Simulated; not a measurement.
# Collinear magnetic orders of LiMnF4

A self-consistent run ends on one state, which hangs on the start. Several orders of LiMnF4 are therefore started and their energies compared.

Program: an electronic-structure code. Level of theory: PBEsol with U = 4 eV on Mn d; plane-wave spin-polarised DFT, collinear, default PAW files, self-consistent single point. Results are calculated unless marked as measured.

## Step 1: The structure

Symmetry: C2/m, No. 12, monoclinic system. The conventional cell has a = 6.563 Å, b = 6.241 Å, c = 3.119 Å, α = 90.00°, β = 93.26°, γ = 90.00°. Nearest to Li lie 6 F at 2.00 to 2.02 Å. Nearest to Mn lie 6 F at 1.83 to 2.16 Å. F has 1 Mn at 1.83 Å and 2 Li at 2.02 Å nearest. Nearest to F lie 2 Mn at 1.88 to 2.16 Å and 1 Li at 2.00 Å. Farther neighbours and most contacts between anions are not listed.

## Step 2: Order 1, typed as ferro +

The first start has every moment pointing the same way.

File input.yaml:

```yaml
crystal:
  lattice:
    - [3.2816135903, -3.12049215, 0.0]
    - [3.2816135903, 3.12049215, 0.0]
    - [-0.1775902167, 0.0, 3.1137559611]
  atoms:
    - { symbol: Li, position: [0.5, 0.5, 0.0] }
    - { symbol: Mn, position: [0.0, 0.0, 0.5], spin: 4.5 }
    - { symbol: F, position: [0.29304936, 0.70695064, 0.5] }
    - { symbol: F, position: [0.70695064, 0.29304936, 0.5] }
    - { symbol: F, position: [0.19548876, 0.19548876, 0.96662541] }
    - { symbol: F, position: [0.80451124, 0.80451124, 0.03337459] }
magnetization:
  spin_polarized: true
kpoints:
  mp_grid: { grid: [8, 8, 10] }
hamiltonian:
  xc: pbesol
  hubbard:
    sites: [{ species: Mn, l: d, u_eff: 4.0 }]
    projectors: ortho-atomic
scf:
  occupations: { method: fermi_dirac, width: 0.05 }
checkpoint:
  write: ground.run
  compress: false
  write_wavefunctions: false
  write_every: 100000
```

Run with:

```
$ dft run input.yaml --threads 4 --pin off --max-ram 8192MiB --backend cpu --events-out ev --progress --plain --runs-dir out
```

Numbers of over 12 decimals in the logs are rounded to 6 here.

What it wrote:

```text
Engine: dft, aarch64-unknown-linux-gnu
Pseudopotentials: kind: paw
Pseudopotential: Li, paw, valence charge 3, recommended cutoff 420 eV (normal), Li.paw
Pseudopotential: Mn, paw, valence charge 15, recommended cutoff 420 eV (normal), Mn.paw
Pseudopotential: F, paw, valence charge 7, recommended cutoff 420 eV (normal), F.paw
Functional definition: PBEsol
  exchange = pbesol_x
  correlation = pbesol_c
Crystal: 6 atoms, lattice volume = 63.771 Å³
Basis set: ecut = 420 eV, 1257 PW (Γ)
Bands: 32, of which v1, the nominal top of the filled ones, is band 23 counted from 1 (22 counted from 0)
Symmetry: 4 space group operations
Space group: C2/m (ITA 12), of the structure as read, at distance tolerance 4.0e-5 Å
Magnetic group: BNS 12.58 (UNI 65), of the structure as read, at distance tolerance 4.0e-5 Å
k-points: 186 of 640
Non-local potential: Li, projectors of the file, l = 0: 3, l = 1: 2, l = 2: 1
Non-local potential: Mn, projectors of the file, l = 0: 3, l = 1: 2, l = 2: 3, l = 3: 1
Non-local potential: F, projectors of the file, l = 0: 2, l = 1: 2, l = 2: 1
PAW form: soft (Blöchl's): semilocal exchange-correlation on the pseudo side does not see the compensation charge
PAW frozen core: Mn, regenerated for the run's functional, and the local potential with it (the file was generated under x = pbe(κ = 0.804, μ = 0.219515), c = pbe(β = 0.066725))
PAW frozen core: F, regenerated for the run's functional, and the local potential with it (the file was generated under x = pbe(κ = 0.804, μ = 0.219515), c = pbe(β = 0.066725))
PAW one-centre angular grid: Li, 110 points (default); XC on 64 Gauss nodes
PAW one-centre angular grid: Mn, 590 points (default); XC on 64 Gauss nodes
PAW one-centre angular grid: F, 110 points (default); XC on 64 Gauss nodes
Initial density: superposition of atomic densities (chi_scale 0.1, normalization cell, long waves kept (reshape's long-wave potential 0.20 eV rms))
Starting moments: Σ|m| = 4.5 μB on 1 of 6 sites
Initial wavefunctions: pseudopotential atomic-orbital guess
Functional: x = pbesol(κ = 0.804, μ = 0.123457), c = pbesol(β = 0.046)
SCF iter   1: F=—  HF=-7295.320316 eV  |F-HF|=—  |Δ(HF+E_count)|=         —  Δρ=4.79e-1 (↑1.70e-1 ↓4.79e-1)  dr2=2.75e2  dr2_m=1.60e1  M=2.003 μB ∫|m|=2.008 μB  β_m=0.30  ethr=3.10e-3  ⟨swp⟩=5.8  Hψ=49549  notcnv=0  defer=7
preconditioner: auto → Kerker (q_TF=auto, 2.584 Å⁻¹)  [metal: Δε(μ)=0.000 eV  Ē_g=16.312 eV  σ=0.050 eV  W_gap=0.00  n_scr=18 (ndim 8)  ℏωp=27.9 eV  f_vac=0.000  D(μ)=13.04/eV (n_scr^D=236)]
spin=Collinear: Kerker preconditioning applied to the charge; magnetization (m = ρ↑ − ρ↓) channel mixes plain (no charge-response kernel on spin).
SCF iter   2: F=—  HF=-7277.132803 eV  |F-HF|=—  |Δ(HF+E_count)|=    1.82e1  Δρ=1.04e-1 (↑8.59e-2 ↓1.04e-1)  dr2=1.02e1  dr2_m=8.37e-1  M=4.000 μB ∫|m|=4.129 μB  β_m=1.00  ethr=3.10e-3  ⟨swp⟩=4.0  Hψ=38614  notcnv=0  defer=751
preconditioner: auto → Resta (q_TF=auto, 2.584 Å⁻¹)  ε∞=3.4  [insulator: Δε(μ)=0.893 eV  Ē_g=17.982 eV  σ=0.050 eV  W_gap=1.00  n_scr=18 (ndim 8)  ℏωp=27.9 eV  f_vac=0.000  D(μ)=0.00/eV (n_scr^D=0)  ε∞_Penn≈3.4]
spin=Collinear: Resta preconditioning applied to the charge; magnetization (m = ρ↑ − ρ↓) channel mixes plain (no charge-response kernel on spin).
SCF iter   3: F=—  HF=-7275.566840 eV  |F-HF|=—  |Δ(HF+E_count)|=    1.57e0  Δρ=5.10e-2 (↑4.35e-2 ↓5.10e-2)  dr2=2.89e0  dr2_m=2.80e-2  M=4.000 μB ∫|m|=4.194 μB  β_m=1.00  ethr=3.10e-3  ⟨swp⟩=3.5  Hψ=27463  notcnv=0  defer=1349
SCF iter   4: F=—  HF=-7275.704781 eV  |F-HF|=—  |Δ(HF+E_count)|=   1.38e-1  Δρ=1.75e-2 (↑1.75e-2 ↓1.35e-2)  dr2=2.19e-1  dr2_m=4.99e-2  M=4.000 μB ∫|m|=4.245 μB  β_m=0.30  ethr=3.10e-3  ⟨swp⟩=3.6  Hψ=26985  notcnv=0  defer=1382
Mixer restart at iter 4: flushing history
spin-set hold released at iteration 4 (site moments contracting): the magnetisation degrees of freedom join the quasi-Newton model from the next iteration; the mixer history was flushed
SCF iter   5: F=—  HF=-7275.945497 eV  |F-HF|=—  |Δ(HF+E_count)|=   2.41e-1  Δρ=1.09e-2 (↑7.27e-3 ↓1.09e-2)  dr2=7.04e-2  dr2_m=1.62e-2  M=4.000 μB ∫|m|=4.225 μB  β_m=0.55  ethr=4.75e-4  ⟨swp⟩=2.1  Hψ=17075  notcnv=0  defer=1410
SCF iter   6: F=—  HF=-7276.240906 eV  |F-HF|=—  |Δ(HF+E_count)|=   2.95e-1  Δρ=4.72e-3 (↑4.72e-3 ↓4.51e-3)  dr2=1.73e-2  dr2_m=4.50e-3  M=4.000 μB ∫|m|=4.204 μB  β_m=0.68  ethr=1.53e-4  ⟨swp⟩=3.0  Hψ=22027  notcnv=0  defer=1410
SCF iter   7: F=—  HF=-7276.287799 eV  |F-HF|=—  |Δ(HF+E_count)|=   4.69e-2  Δρ=1.52e-3 (↑1.52e-3 ↓8.00e-4)  dr2=1.91e-3  dr2_m=4.76e-4  M=4.000 μB ∫|m|=4.177 μB  β_m=0.79  ethr=3.75e-5  ⟨swp⟩=2.3  Hψ=22167  notcnv=0  defer=1412
SCF iter   8: F=—  HF=-7276.288977 eV  |F-HF|=—  |Δ(HF+E_count)|=   1.18e-3  Δρ=4.73e-4 (↑4.73e-4 ↓4.64e-4)  dr2=2.82e-4  dr2_m=5.95e-5  M=4.000 μB ∫|m|=4.171 μB  β_m=0.89  ethr=4.14e-6  ⟨swp⟩=2.0  Hψ=20378  notcnv=0  defer=1412
SCF iter   9: F=—  HF=-7276.289213 eV  |F-HF|=—  |Δ(HF+E_count)|=   2.35e-4  Δρ=4.32e-4 (↑4.32e-4 ↓4.20e-4)  dr2=2.37e-4  dr2_m=1.32e-5  M=4.000 μB ∫|m|=4.168 μB  β_m=0.79  ethr=6.14e-7  ⟨swp⟩=2.0  Hψ=17085  notcnv=0  defer=1412
SCF iter  10: F=—  HF=-7276.289185 eV  |F-HF|=—  |Δ(HF+E_count)|=   2.79e-5  Δρ=7.72e-5 (↑7.72e-5 ↓5.18e-5)  dr2=3.31e-6  dr2_m=8.40e-7  M=4.000 μB ∫|m|=4.167 μB  β_m=0.83  ethr=5.16e-7  ⟨swp⟩=2.1  Hψ=16141  notcnv=0  defer=1412
SCF iter  11: F=—  HF=-7276.289186 eV  |F-HF|=—  |Δ(HF+E_count)|=   1.72e-6  Δρ=4.08e-5 (↑4.08e-5 ↓3.12e-5)  dr2=1.82e-6  dr2_m=8.46e-8  M=4.000 μB ∫|m|=4.167 μB  β_m=0.91  ethr=7.20e-9  ⟨swp⟩=2.0  Hψ=18428  notcnv=0  defer=1412
iter 12 met the thresholds in force, and the SCF goes on: an eigenvalue changes by 1.21 meV, over its tolerance of 0.50 meV (output.eigenvalues, Limitations)
SCF iter  12: F=-7276.289187 eV  HF=-7276.289187 eV  |F-HF|=3.20e-8  |Δ(HF+E_count)|=   7.40e-8  Δρ=8.37e-6 (↑8.37e-6 ↓6.09e-6)  dr2=6.34e-8  dr2_m=9.57e-9  M=4.000 μB ∫|m|=4.167 μB  β_m=0.95  ethr=2.17e-10  ⟨swp⟩=1.9  Hψ=30102  notcnv=0
iter 13 met the thresholds in force, and the SCF goes on: an eigenvalue changes by 0.90 meV, over its tolerance of 0.50 meV (output.eigenvalues, Limitations)
SCF iter  13: F=-7276.289187 eV  HF=-7276.289187 eV  |F-HF|=1.71e-8  |Δ(HF+E_count)|=   1.53e-8  Δρ=6.18e-6 (↑6.18e-6 ↓2.08e-6)  dr2=2.66e-8  dr2_m=3.54e-9  M=4.000 μB ∫|m|=4.167 μB  β_m=1.00  ethr=1.38e-10  ⟨swp⟩=1.0  Hψ=32422  notcnv=0
Mixer restart at iter 13: flushing history
SCF iter  14: F=-7276.289186 eV  HF=-7276.289187 eV  |F-HF|=2.00e-7  |Δ(HF+E_count)|=   4.76e-8  Δρ=1.10e-5 (↑1.10e-5 ↓8.00e-6)  dr2=2.02e-7  dr2_m=2.79e-9  M=4.000 μB ∫|m|=4.167 μB  β_m=1.00  ethr=5.78e-11  ⟨swp⟩=2.0  Hψ=19030  notcnv=0  defer=1422  κ⁻¹=1.0e0(r=1)
SCF iter  15: F=-7276.289187 eV  HF=-7276.289187 eV  |F-HF|=5.99e-9  |Δ(HF+E_count)|=   4.60e-8  Δρ=2.41e-6 (↑2.41e-6 ↓1.66e-6)  dr2=7.15e-9  dr2_m=3.41e-10  M=4.000 μB ∫|m|=4.167 μB  ethr=5.78e-11  ⟨swp⟩=1.0  Hψ=32422  notcnv=0
SCF 1 converged in 15 iterations: F = -7276.289187 eV  dr2 = 7.15e-9
  greatest PAW one-centre occupation: 1.001 electrons in one spin orbital (limit 2), on the Mn atom at site 1 (counted from 0), in its partial waves of l = 1
SCF converged after 15 iterations
an eigenvalue changed by more than its tolerance at an iteration that met the thresholds in force, so the SCF went on 2 times, its first undamped step at iteration 13: the last check found none over its tolerance
Magnetization: 4.0000 μB (25.0000 up, 21.0000 down)
Absolute magnetization: 4.1777 μB (∫|ρ↑−ρ↓|, with the PAW one-centre terms)
Spin contamination: 0.0393 ħ² per cell (⟨S²⟩ above its minimum at these occupations)
Per-site moments (μB) at R_I (Å): [(0.00120778, 0.823085), (3.251523, 0.754428), (-2.6120238210174693e-5, 0.754428), (-2.6120238210293837e-5, 0.754428), (0.035609, 0.777373), (0.035609, 0.777373)]
Free energy (F): -7276.289187 eV
Harris-Foulkes:  -7276.289187 eV  (|F-HF|=5.99e-9)
Internal energy: -7276.289187 eV  (E = F + TS)
E sigma→0 (E₀):  -7276.289187 eV
Fermi energy:    4.634885 eV
--- Per-component energies (eV) ---
  E_band       = -620.129316
  E_kinetic    = 1142.256774
  E_local      = -5098.160276  (includes V_loc(G=0)·N_el)
  E_nonlocal   = 508.238414
  E_hartree    = 1982.456057
  E_xc         = -435.388786
  E_vxc        = -561.010126  (∫ρ·V_xc dr)
  E_hubbard    = 1.529017  (on-site DFT+U / exact-exchange correction)
  E_vhub       = -6.937392  (the Hubbard potential's part of the band-sum identity)
  E_paw        = -2063.960622  (= ΣΔE_a)
  E_vpaw       = -569.436976  (= ΣTr[D̂ρ^β])
  E_aug_tail   = 0.008349  (compensation charges beyond the density's cutoff)
  E_ewald      = -3313.607533
  E_core_change = 0.339421  (= ΣΔE_core)
  E_smearing   = -0.000000  (= −TS)
  E_closure    = 0.000000  (closes the sum)
  Σ components = -7276.289187   (vs F -7276.289187, Δ=0.00e0)
Occupation matrices written to <dir>
```

It took 25 s on 4 threads of Arm Neoverse V1, shared host; peak memory 0.85 GiB; 89 s of CPU time.

Site moment by atom:

```csv
atom,site moment (μB)
Li1,0.00
Mn2,3.25
F3,0.00
F4,0.00
F5,0.04
F6,0.04
```

The run ends ferromagnetic, with moments up to 3.25 μB.

## Step 3: Order 2, typed as antiferro q=(1/2,1/2,1/2) +−

Wavevectors q are in fractions of the reciprocal vectors of the first cell as typed.

Opposed moments come next.

To compare like with like, the orbital state of the lowest run so far is carried over.

The cell is doubled to 12 atoms to hold this order.

File input.yaml:

```yaml
crystal:
  lattice:
    - [6.5632271806, -6.2409843, 0.0]
    - [6.5632271806, 0.0, 0.0]
    - [3.1040233736, -3.12049215, 3.1137559611]
  atoms:
    - { symbol: Li, position: [0.0, 0.5, 0.0] }
    - { symbol: Li, position: [0.5, 0.5, 0.0] }
    - { symbol: Mn, position: [0.75, 0.0, 0.5], spin: 4.5 }
    - { symbol: Mn, position: [0.25, 0.0, 0.5], spin: -4.5 }
    - { symbol: F, position: [0.54304936, 0.70695064, 0.5] }
    - { symbol: F, position: [0.04304936, 0.70695064, 0.5] }
    - { symbol: F, position: [0.95695064, 0.29304936, 0.5] }
    - { symbol: F, position: [0.45695064, 0.29304936, 0.5] }
    - { symbol: F, position: [0.516687295, 0.19548876, 0.96662541] }
    - { symbol: F, position: [0.016687295, 0.19548876, 0.96662541] }
    - { symbol: F, position: [0.983312705, 0.80451124, 0.03337459] }
    - { symbol: F, position: [0.483312705, 0.80451124, 0.03337459] }
magnetization:
  spin_polarized: true
kpoints:
  mp_grid: { grid: [7, 7, 14] }
hamiltonian:
  xc: pbesol
  hubbard:
    occupation_matrices:
      a1_more:
        matrix:
          - [0.8369, 0.1223, 0.0, -0.2268, 0.0]
          - [0.1223, 0.8981, 0.0, 0.1678, 0.0]
          - [0.0, 0.0, 0.9966, 0.0, 0.0007]
          - [-0.2268, 0.1678, 0.0, 0.6751, 0.0]
          - [0.0, 0.0, 0.0007, 0.0, 0.996]
      a1_less:
        matrix:
          - [0.1105, -0.0275, 0.0, 0.0874, 0.0]
          - [-0.0275, 0.1465, 0.0, -0.0354, 0.0]
          - [0.0, 0.0, 0.086, 0.0, -0.012]
          - [0.0874, -0.0354, 0.0, 0.1688, 0.0]
          - [0.0, 0.0, -0.012, 0.0, 0.0833]
    sites:
      - { site: 2, l: d, u_eff: 4.0, starting_ns: [{ spin: up, occupation_matrix: a1_more }, { spin: down, occupation_matrix: a1_less }] }
      - { site: 3, l: d, u_eff: 4.0, starting_ns: [{ spin: up, occupation_matrix: a1_less }, { spin: down, occupation_matrix: a1_more }] }
    projectors: ortho-atomic
scf:
  occupations: { method: fermi_dirac, width: 0.05 }
  lower_state_search: "off"
checkpoint:
  write: ground.run
  compress: false
  write_wavefunctions: false
  write_every: 100000
```

What it wrote:

```text
[...]
Crystal: 12 atoms, lattice volume = 127.543 Å³
Basis set: ecut = 420 eV, 2479 PW (Γ)
Bands: 63, of which v1, the nominal top of the filled ones, is band 46 counted from 1 (45 counted from 0)
Symmetry: 4 space group operations
[...]
k-points: 200 of 686
[...]
Starting moments: Σ|m| = 9 μB on 2 of 12 sites
Starting magnetic order: antiferromagnet; a translation exchanges its spin sublattices: spin-degenerate at every k-point
[...]
SCF iter   1: F=—  HF=-14591.395792 eV  |F-HF|=—  |Δ(HF+E_count)|=         —  Δρ=3.65e-1 (↑3.65e-1 ↓3.65e-1)  dr2=5.62e2  dr2_m=3.41e1  M=0.000 μB ∫|m|=2.480 μB  β_m=0.30  ethr=3.10e-3  ⟨swp⟩=5.8  Hψ=49142  notcnv=0  defer=275
[...]
SCF iter  13: F=-14552.563555 eV  HF=-14552.563555 eV  |F-HF|=1.08e-9  |Δ(HF+E_count)|=   6.50e-8  Δρ=2.49e-6 (↑2.49e-6 ↓2.49e-6)  dr2=1.30e-8  dr2_m=2.25e-9  M=0.000 μB ∫|m|=8.233 μB  ethr=1.09e-10  ⟨swp⟩=3.0  Hψ=29776  notcnv=0
SCF 1 converged in 13 iterations: F = -14552.563555 eV  dr2 = 1.30e-8
[...]
SCF converged after 13 iterations
Magnetization: 0.0000 μB (46.0000 up, 46.0000 down)
Absolute magnetization: 8.2502 μB (∫|ρ↑−ρ↓|, with the PAW one-centre terms)
[...]
Per-site moments (μB) at R_I (Å): [(-3.8840633113839624e-17, 0.823085), (3.871322072405932e-17, 0.823085), (3.244807, 0.754428), (-3.244807, 0.754428), (-0.000276473, 0.754428), (0.000276473, 0.754428), (-0.000276473, 0.754428), (0.000276473, 0.754428), (-0.035238, 0.777373), (0.035238, 0.777373), (-0.035238, 0.777373), (0.035238, 0.777373)]
Free energy (F): -14552.563555 eV
[...]
Internal energy: -14552.563555 eV  (E = F + TS)
E sigma→0 (E₀):  -14552.563555 eV
Fermi energy:    4.488706 eV
[...]
--- Specified on-site occupations, and those of the state reported ---
  electrons in the specified blocks: 9.9956 specified, 9.9953 found
  site 3 (l=d) ↓: largest change of an orbital's occupation 0.0070; electrons 4.4027 specified, 4.3988 found; spectral distance 0.0047
  site 2 (l=d) ↑: largest change of an orbital's occupation 0.0070; electrons 4.4027 specified, 4.3988 found; spectral distance 0.0047
[...]
Occupation matrices written to <dir>
```

Elapsed: 41 s, on 4 threads; peak memory 2.3 GiB; 2.6 min of CPU time.

Site moment by atom:

```csv
atom,site moment (μB)
Li1,0.00
Li2,0.00
Mn3,3.24
Mn4,-3.24
F5,0.00
F6,0.00
F7,0.00
F8,0.00
F9,-0.04
F10,0.04
F11,-0.04
F12,0.04
```

The run ends antiferromagnetic, with moments up to 3.24 μB, 1.23 meV an atom above the first run in free energy.

## Step 4: Start 3: antiferro q=(0,0,1/2) +−

A self-consistent run from these starting moments shows which magnetic state they lead to.

To compare like with like, the orbital state of the lowest run so far is carried over.

This order needs a doubled cell of 12 atoms.

This run holds the same structure in another cell (a 9.057 → 4.528 Å, b 6.563 → 4.528 Å, c 5.391 → 6.238 Å, α 54.8 → 92.4°, β 35.3 → 92.4°, γ 43.6 → 87.1°).

input.yaml, the sections that differ from step 3:

```yaml
crystal:
  lattice:
    - [3.2816135903, -3.12049215, 0.0]
    - [3.2816135903, 3.12049215, 0.0]
    - [-0.3551804334, 0.0, 6.2275119222]
  atoms:
    - { symbol: Li, position: [0.5, 0.5, 0.0] }
    - { symbol: Li, position: [0.5, 0.5, 0.5] }
    - { symbol: Mn, position: [0.0, 0.0, 0.25], spin: 4.5 }
    - { symbol: Mn, position: [0.0, 0.0, 0.75], spin: -4.5 }
    - { symbol: F, position: [0.29304936, 0.70695064, 0.25] }
    - { symbol: F, position: [0.29304936, 0.70695064, 0.75] }
    - { symbol: F, position: [0.70695064, 0.29304936, 0.25] }
    - { symbol: F, position: [0.70695064, 0.29304936, 0.75] }
    - { symbol: F, position: [0.19548876, 0.19548876, 0.483312705] }
    - { symbol: F, position: [0.19548876, 0.19548876, 0.983312705] }
    - { symbol: F, position: [0.80451124, 0.80451124, 0.016687295] }
    - { symbol: F, position: [0.80451124, 0.80451124, 0.516687295] }
kpoints:
  mp_grid: { grid: [8, 8, 5] }
# magnetization, hamiltonian, scf, checkpoint: as in step 3
```

What it wrote:

```text
[...]
Crystal: 12 atoms, lattice volume = 127.543 Å³
Basis set: ecut = 420 eV, 2519 PW (Γ)
Bands: 63, of which v1, the nominal top of the filled ones, is band 46 counted from 1 (45 counted from 0)
Symmetry: 4 space group operations
[...]
k-points: 93 of 320
[...]
Starting moments: Σ|m| = 9 μB on 2 of 12 sites
[...]
Free energy (F): -14552.563862 eV
[...]
Internal energy: -14552.563862 eV  (E = F + TS)
E sigma→0 (E₀):  -14552.563862 eV
Fermi energy:    4.517586 eV
[...]
--- Specified on-site occupations, and those of the state reported ---
  electrons in the specified blocks: 9.9956 specified, 9.9954 found
[...]
Occupation matrices written to <dir>
[key lines of the parts left out:]
SCF converged after 13 iterations
Magnetization: 0.0000 μB (46.0000 up, 46.0000 down)
```

Run time: 39 s. Hardware: 4 threads; peak memory 1.4 GiB; 2.6 min of CPU time.

Site moment by atom:

```csv
atom,site moment (μB)
Li1,0.00
Li2,0.00
Mn3,3.24
Mn4,-3.24
F5,0.00
F6,0.00
F7,0.00
F8,0.00
F9,-0.04
F10,0.04
F11,-0.04
F12,0.04
```

The run ends antiferromagnetic, with moments up to 3.24 μB, 1.21 meV an atom above the first run in free energy.

## Step 5: Order 4, typed as antiferro q=(0,1/2,1/2) +−

A self-consistent run from these starting moments shows which magnetic state they lead to.

The shells start from the occupation matrices of the lowest run so far, in the hope that the orders share one orbital state.

This order needs a doubled cell of 12 atoms.

This run holds the same structure in another cell (b 4.528 → 9.057 Å, c 6.238 → 5.391 Å, α 92.4 → 35.3°, β 92.4 → 88.9°).

input.yaml, the sections that differ from step 4:

```yaml
crystal:
  lattice:
    - [3.2816135903, -3.12049215, 0.0]
    - [6.5632271806, 6.2409843, 0.0]
    - [3.1040233736, 3.12049215, 3.1137559611]
  atoms:
    - { symbol: Li, position: [0.5, 0.25, 0.0] }
    - { symbol: Li, position: [0.5, 0.75, 0.0] }
    - { symbol: Mn, position: [0.0, 0.75, 0.5], spin: 4.5 }
    - { symbol: Mn, position: [0.0, 0.25, 0.5], spin: -4.5 }
    - { symbol: F, position: [0.29304936, 0.10347532, 0.5] }
    - { symbol: F, position: [0.29304936, 0.60347532, 0.5] }
    - { symbol: F, position: [0.70695064, 0.89652468, 0.5] }
    - { symbol: F, position: [0.70695064, 0.39652468, 0.5] }
    - { symbol: F, position: [0.19548876, 0.614431675, 0.96662541] }
    - { symbol: F, position: [0.19548876, 0.114431675, 0.96662541] }
    - { symbol: F, position: [0.80451124, 0.385568325, 0.03337459] }
    - { symbol: F, position: [0.80451124, 0.885568325, 0.03337459] }
kpoints:
  mp_grid: { grid: [7, 6, 10] }
# magnetization, hamiltonian, scf, checkpoint: as in step 4
```

What it wrote:

```text
[...]
Crystal: 12 atoms, lattice volume = 127.543 Å³
Basis set: ecut = 420 eV, 2507 PW (Γ)
Bands: 63, of which v1, the nominal top of the filled ones, is band 46 counted from 1 (45 counted from 0)
Symmetry: 2 space group operations
[...]
k-points: 212 of 420
[...]
Starting moments: Σ|m| = 9 μB on 2 of 12 sites
[...]
Free energy (F): -14552.563905 eV
[...]
Internal energy: -14552.563905 eV  (E = F + TS)
E sigma→0 (E₀):  -14552.563905 eV
Fermi energy:    4.547867 eV
[...]
--- Specified on-site occupations, and those of the state reported ---
  electrons in the specified blocks: 9.9956 specified, 9.9953 found
[...]
Occupation matrices written to <dir>
[key lines of the parts left out:]
SCF converged after 13 iterations
Magnetization: 0.0000 μB (46.0000 up, 46.0000 down)
```

Wall time 45 s (4 threads); peak memory 2.4 GiB; 2.9 min of CPU time.

The run ends antiferromagnetic, with moments up to 3.24 μB, 1.21 meV an atom above the first run in free energy.

(Part 1 of 2 ends here.)

[Logs and program files are shortened in this print: banners, set-up blocks, solver, clock and traceback lines can be left out without a mark of their own.]

[Logs are printed without paths, hosts, clocks, repeated set-up lines and the standing remarks that a program may print on its own settings, such as how far it seeks lower states.]

[Hosts, paths, dates, database ids (printed as entryN), source tags and the programs' standing remarks are cut or masked in the printed files.]

[Where a cell is said to come from a database of computed structures, the database is the Materials Project.]
